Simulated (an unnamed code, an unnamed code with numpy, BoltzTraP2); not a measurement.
# TiO2: Seebeck coefficient, 600 K against p-type doping, fitted and tested on a withheld row

System: TiO2, 2 Ti and 4 O in the cell, space group P4_2/mnm. Cell as run: a = 4.592, b = 4.592, c = 2.957 Å, angles 90.0, 90.0, 90.0°, 6 atoms. From the study “TiO2: band edges, effective masses and transport”.

Method: DFT PBEsol, scalar-relativistic, plane waves, PAW (unnamed code). Settings shared by all rows: cutoff 420 eV, Gaussian occupations. Semilocal functionals usually give gaps that are too small, and light masses that are too light along with them. The cell is held at the given size, where this functional leaves a pressure of -1.8 GPa; gaps, masses and elastic constants belong to that cell.

Boltzmann transport in rigid bands with a constant relaxation time, without phonon drag. Mean of the diagonal.

Computed values, one withheld:

| p-type doping (cm⁻³) | Seebeck coefficient, 600 K (μV/K) |
| --- | --- |
| 1.000e17 | 882.0 |
| 1.000e18 | ? |
| 3.000e18 | 588.9 |
| 1.000e19 | 485.3 |
| 3.000e19 | 391.1 |
| 1.000e20 | 289.0 |
| 3.000e20 | 199.2 |
| 1.000e21 | 112.8 |

Q: Choose a law, fit it, and give the withheld Seebeck coefficient, 600 K (p-type doping = 1.000e18 cm⁻³).

**Law.** For a non-degenerate semiconductor the Seebeck coefficient moves by (k/e) ln 10 = 198 μV/K for each decade of carriers, a straight line in log10 n. Only rows with |S| over 200 μV/K (a picked bound, near the onset of degeneracy) and past any maximum of |S| are used. In symbols, S = c0 + c1 log10 n, with Seebeck coefficient, 600 K in μV/K.

**Fit.** Least squares on 5 rows: the means are 18.7908 for log10 n and 527.26 for the value; the sums about the means are Sxx = 5.28223 and Sxy = -1044.93. So c1 = Sxy/Sxx = -197.819 and c0 = 527.26 − c1 × 18.7908 = 4244.44.

| p-type doping (cm⁻³) | log10 n | computed | fit | computed − fit |
| --- | --- | --- | --- | --- |
| 1.000e17 | 17 | 882.0 | 881.52 | 0.48 |
| 3.000e18 | 18.477 | 588.9 | 589.34 | -0.44 |
| 1.000e19 | 19 | 485.3 | 485.88 | -0.58 |
| 3.000e19 | 19.477 | 391.1 | 391.52 | -0.42 |
| 1.000e20 | 20 | 289.0 | 288.06 | 0.94 |

The slope is -198 μV/K a decade, 100 % of the non-degenerate 198.

**Prediction.** At p-type doping = 1.000e18 cm⁻³, log10 n = 18, so the law predicts 683.70 μV/K. The computed value is 683.6 μV/K, 0.10 below the prediction (under 0.1 % of it). The row lies between fitted rows, so this is an interpolation. The miss is smaller than the rms residual of the fit, 0.60.

Measured cost of this study's runs, whether or not they are used above (unnamed code, PBEsol, TiO2, 6 atoms, cutoff 420 eV), all on 4 threads of Arm Neoverse V1, shared host:

| run | k-mesh | dense mesh | wall time |
| --- | --- | --- | --- |
| SCF | 4×4×6 | – | 1.3 s |
| relaxation of atoms | 6×6×10 | – | 5.7 s |
| SCF, dense-mesh levels and bands, from a saved state | 6×6×10 | 12×12×16 | 6.7 s |
| SCF and states at listed k-points, from a saved state | 6×6×10 | – | 5.1 s |

[Hosts, paths, dates, database ids (printed as entryN), source tags and the programs' standing remarks are cut or masked in the printed files.]
